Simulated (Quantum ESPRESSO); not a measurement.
# The states of the two spins in MnCO3

Aim: the densities of states of MnCO3 in the lowest state of several starts.

Program: Quantum ESPRESSO 7.5. Level of theory: PBEsol; plane waves with GBRV 1.5 PBEsol potentials, no spin-orbit coupling. Results are calculated unless marked as measured.

### 1. The starting structure

It takes space group R3c (No. 161, trigonal). Conventional cell: a = 4.778 Å, b = 4.778 Å, c = 15.508 Å, α = 90.00°, β = 90.00°, γ = 120.00°. Mn has 6 O at 2.18 to 2.19 Å nearest. Nearest to C lie 3 O at 1.29 Å. O has 1 C at 1.29 Å and 2 Mn at 2.18 to 2.19 Å nearest. Farther neighbours and most contacts between anions are not listed.

The cell comes from Materials Project 2023-11-01, a database of computed structures, and need not be the stable phase.

### 2. The magnetic state

This state came out lowest in a comparison of starts that is told elsewhere.

Input file pw.in:

```
&CONTROL
  calculation = 'scf'
  prefix = 'pwscf'
  outdir = './tmp'
  pseudo_dir = './pseudo'
  disk_io = 'low'
/
&SYSTEM
  ibrav = 0
  celldm(1) = 8
  nat = 10
  ntyp = 4
  ecutwfc = 40
  ecutrho = 280
  nbnd = 54
  occupations = 'smearing'
  smearing = 'fd'
  degauss = 0.00367493
  nspin = 2
  starting_magnetization(1) = 0.3
  starting_magnetization(2) = -0.3
  starting_magnetization(3) = 0
  starting_magnetization(4) = 0
/
&ELECTRONS
  conv_thr = 2d-08
  electron_maxstep = 150
  mixing_beta = 0.3
/
ATOMIC_SPECIES
Mn1    54.9380 mn_pbesol_v1.5.uspp.F.UPF
Mn2    54.9380 mn_pbesol_v1.5.uspp.F.UPF
C      12.0110 c_pbesol_v1.2.uspp.F.UPF
O      15.9990 o_pbesol_v1.2.uspp.F.UPF
CELL_PARAMETERS alat
   0.5642953246049    0.3257960575594    1.2210413062477
  -0.5642953246049    0.3257960575594    1.2210413062477
   0.0000000000000   -0.6515921151189    1.2210413062477
ATOMIC_POSITIONS crystal
Mn1     0.9898762800    0.9898762800    0.9898762800
Mn2     0.4898762800    0.4898762800    0.4898762800
C       0.7403212100    0.7403212100    0.7403212100
C       0.2403212100    0.2403212100    0.2403212100
O       0.2410439500    0.5101445800    0.9694996900
O       0.9694996900    0.2410439500    0.5101445800
O       0.5101445800    0.9694996900    0.2410439500
O       0.4694996900    0.0101445800    0.7410439500
O       0.0101445800    0.7410439500    0.4694996900
O       0.7410439500    0.4694996900    0.0101445800
K_POINTS automatic
6 6 6 0 0 0
```

Run with:

```bash
$ OMP_NUM_THREADS=1 mpirun -n 4 pw.x -nk 4 -in pw.in > pw.out
```

What it wrote:

```text
Program PWSCF v.7.5 starts

     Message from routine setup:
     using ibrav=0 with symmetry is DISCOURAGED, use correct ibrav instead

     K-points division:     npool     =       4
     Subspace diagonalization in iterative solution of the eigenvalue problem:

     bravais-lattice index     =            0
     lattice parameter (alat)  =       8.0000  a.u.
     unit-cell volume          =     689.6105 (a.u.)^3
     number of atoms/cell      =           10
     number of atomic types    =            4
     number of electrons       =        74.00
     number of Kohn-Sham states=           54
     kinetic-energy cutoff     =      40.0000  Ry
     charge density cutoff     =     280.0000  Ry
     scf convergence threshold =      2.0E-08
     mixing beta               =       0.3000
     number of iterations used =            8  plain     mixing
     Exchange-correlation= SLA  PW   PSX  PSC
                           (   1   4  10   8   0   0   0)

     celldm(1)=   8.000000  celldm(2)=   0.000000  celldm(3)=   0.000000
     celldm(4)=   0.000000  celldm(5)=   0.000000  celldm(6)=   0.000000

     crystal axes: (cart. coord. in units of alat)
               a(1) = (   0.564295   0.325796   1.221041 )
               a(2) = (  -0.564295   0.325796   1.221041 )
               a(3) = (   0.000000  -0.651592   1.221041 )

     reciprocal axes: (cart. coord. in units 2 pi/alat)
               b(1) = (  0.886061  0.511567  0.272991 )
               b(2) = ( -0.886061  0.511567  0.272991 )
               b(3) = (  0.000000 -1.023135  0.272991 )

     PseudoPot. # 1 for Mn read from file:
     mn_pbesol_v1.5.uspp.F.UPF
     Pseudo is Ultrasoft + core correction, Zval = 15.0

     PseudoPot. # 2 for Mn read from file:
     mn_pbesol_v1.5.uspp.F.UPF
     Pseudo is Ultrasoft + core correction, Zval = 15.0

     PseudoPot. # 3 for C  read from file:
     c_pbesol_v1.2.uspp.F.UPF
     Pseudo is Ultrasoft + core correction, Zval =  4.0

     PseudoPot. # 4 for O  read from file:
     o_pbesol_v1.2.uspp.F.UPF
     Pseudo is Ultrasoft + core correction, Zval =  6.0

     atomic species   valence    mass     pseudopotential
     Mn1              15.00    54.93800     Mn( 1.00)
     Mn2              15.00    54.93800     Mn( 1.00)
     C                 4.00    12.01100     C ( 1.00)
     O                 6.00    15.99900     O ( 1.00)

     Starting magnetic structure
     atomic species   magnetization
     Mn1             0.300
     Mn2            -0.300
     C               0.000
     O               0.000

      3 Sym. Ops. (no inversion) found

   Cartesian axes

     site n.     atom                  positions (alat units)
         1        Mn1    tau(   1) = (  -0.0000000  -0.0000000   3.6260395  )
         2        Mn2    tau(   2) = (   0.0000000  -0.0000000   1.7944775  )
         3        C      tau(   3) = (  -0.0000000  -0.0000000   2.7118883  )
         4        C      tau(   4) = (  -0.0000000  -0.0000000   0.8803264  )
         5        O      tau(   5) = (  -0.1518522  -0.3869841   2.1010314  )
         6        O      tau(   6) = (   0.4110642   0.0619842   2.1010314  )
         7        O      tau(   7) = (  -0.2592119   0.3249999   2.1010314  )
         8        O      tau(   8) = (   0.2592119  -0.3265922   1.4905107  )
         9        O      tau(   9) = (  -0.4124431  -0.0611880   1.4905107  )
        10        O      tau(  10) = (   0.1532312   0.3877802   1.4905107  )

     number of k points=    40  Fermi-Dirac smearing, width (Ry)=  0.0037
                       cart. coord. in units 2pi/alat
        k(    1) = (   0.0000000   0.0000000   0.0000000), wk =   0.0046296
        k(    2) = (   0.0000000  -0.1705225   0.0454985), wk =   0.0277778
        k(    3) = (   0.0000000  -0.3410450   0.0909970), wk =   0.0277778
        k(    4) = (   0.0000000   0.5115675  -0.1364955), wk =   0.0138889
        k(    5) = (  -0.1476768  -0.0852612   0.0909970), wk =   0.0277778
        [... 35 further k-points ...]

     Dense  grid:    54509 G-vectors     FFT dimensions: (  60,  60,  60)

     Smooth grid:    23535 G-vectors     FFT dimensions: (  45,  45,  45)

     Check: negative core charge=   -0.000031
     Generating pointlists ...
     new r_m :   0.2128 (alat units)  1.7028 (a.u.) for type    1
     new r_m :   0.2128 (alat units)  1.7028 (a.u.) for type    2
     new r_m :   0.1258 (alat units)  1.0068 (a.u.) for type    3
     new r_m :   0.1258 (alat units)  1.0068 (a.u.) for type    4

     Initial potential from superposition of free atoms

     starting charge      72.9998, renormalised to      74.0000
     Starting wfcs are   58 randomized atomic wfcs

     Self-consistent Calculation

     iteration #  1     ecut=    40.00 Ry     beta= 0.30
     Davidson diagonalization with overlap
     ethr =  1.00E-02,  avg # of iterations =  3.8

     total energy              =    -638.47164522 Ry
     estimated scf accuracy    <       1.16730298 Ry

     total magnetization       =     0.00 Bohr mag/cell
     absolute magnetization    =     9.52 Bohr mag/cell

     iteration #  2     ecut=    40.00 Ry     beta= 0.30
     Davidson diagonalization with overlap
     ethr =  1.58E-03,  avg # of iterations =  2.0

     total energy              =    -638.64522569 Ry
     estimated scf accuracy    <       0.08823161 Ry

     total magnetization       =    -0.00 Bohr mag/cell
     absolute magnetization    =     9.45 Bohr mag/cell

     [... further iterations left out ...]

     iteration #  9     ecut=    40.00 Ry     beta= 0.30
     Davidson diagonalization with overlap
     ethr =  1.43E-09,  avg # of iterations =  3.0

     negative rho (up, down):  2.378E-04 2.378E-04

     total energy              =    -638.65791007 Ry
     estimated scf accuracy    <       0.00000062 Ry

     total magnetization       =    -0.00 Bohr mag/cell
     absolute magnetization    =     9.50 Bohr mag/cell

     iteration # 10     ecut=    40.00 Ry     beta= 0.30
     Davidson diagonalization with overlap
     ethr =  8.33E-10,  avg # of iterations =  2.0

     negative rho (up, down):  2.373E-04 2.373E-04

     Magnetic moment per site  (integrated on atomic sphere of radius R)
     atom   1 (R=0.213)  charge= 12.4927  magn=  4.1552
     atom   2 (R=0.213)  charge= 12.4927  magn= -4.1552
     atom   3 (R=0.126)  charge=  1.3068  magn=  0.0001
     atom   4 (R=0.126)  charge=  1.3068  magn= -0.0001
     atom   5 (R=0.126)  charge=  3.3167  magn=  0.0002
     atom   6 (R=0.126)  charge=  3.3167  magn=  0.0002
     atom   7 (R=0.126)  charge=  3.3167  magn=  0.0002
     atom   8 (R=0.126)  charge=  3.3167  magn= -0.0002
     atom   9 (R=0.126)  charge=  3.3167  magn= -0.0002
     atom  10 (R=0.126)  charge=  3.3167  magn= -0.0002

     End of self-consistent calculation

     [... lines left out ...]
     the Fermi energy is     9.2489 ev

!    total energy              =    -638.65791045 Ry
     estimated scf accuracy    <       0.00000002 Ry
     smearing contrib. (-TS)   =      -0.00000000 Ry
     internal energy E=F+TS    =    -638.65791045 Ry

     The total energy is F=E-TS. E is the sum of the following terms:
     one-electron contribution =    -326.17977521 Ry
     hartree contribution      =     198.29049829 Ry
     xc contribution           =    -103.56814076 Ry
     ewald contribution        =    -407.20049276 Ry

     total magnetization       =    -0.00 Bohr mag/cell
     absolute magnetization    =     9.50 Bohr mag/cell

     convergence has been achieved in  10 iterations

=------------------------------------------------------------------------------=
   JOB DONE.
=------------------------------------------------------------------------------=
```

Run time: 82 s. Hardware: 4 MPI ranks of Arm Neoverse V2, shared host; peak memory 0.73 GiB.

Spin moment in the atom's sphere by atom:

| atom | spin moment in the atom's sphere (μB) |
| --- | --- |
| Mn1 | 4.16 |
| Mn2 | -4.16 |
| C3 | 0.00 |
| C4 | 0.00 |
| O5 | 0.00 |
| O6 | 0.00 |
| O7 | 0.00 |
| O8 | 0.00 |
| O9 | 0.00 |
| O10 | 0.00 |

Numbers from this step:

```
smearing term TS       : 8.97e-11 eV
magnetization          : 0 μB
absolute magnetization : 9.503 μB
final state            : antiferromagnetic
```

[end of part 1 of 2]

[Logs and program files are shortened in this print: banners, set-up blocks, solver, clock and traceback lines can be left out without a mark of their own.]

[Logs are printed without paths, hosts, clocks, repeated set-up lines and the standing remarks that a program may print on its own settings, such as how far it seeks lower states.]

[Hosts, paths, dates, database ids (printed as entryN), source tags and the programs' standing remarks are cut or masked in the printed files.]

[Where a cell is said to come from a database of computed structures, the database is the Materials Project.]
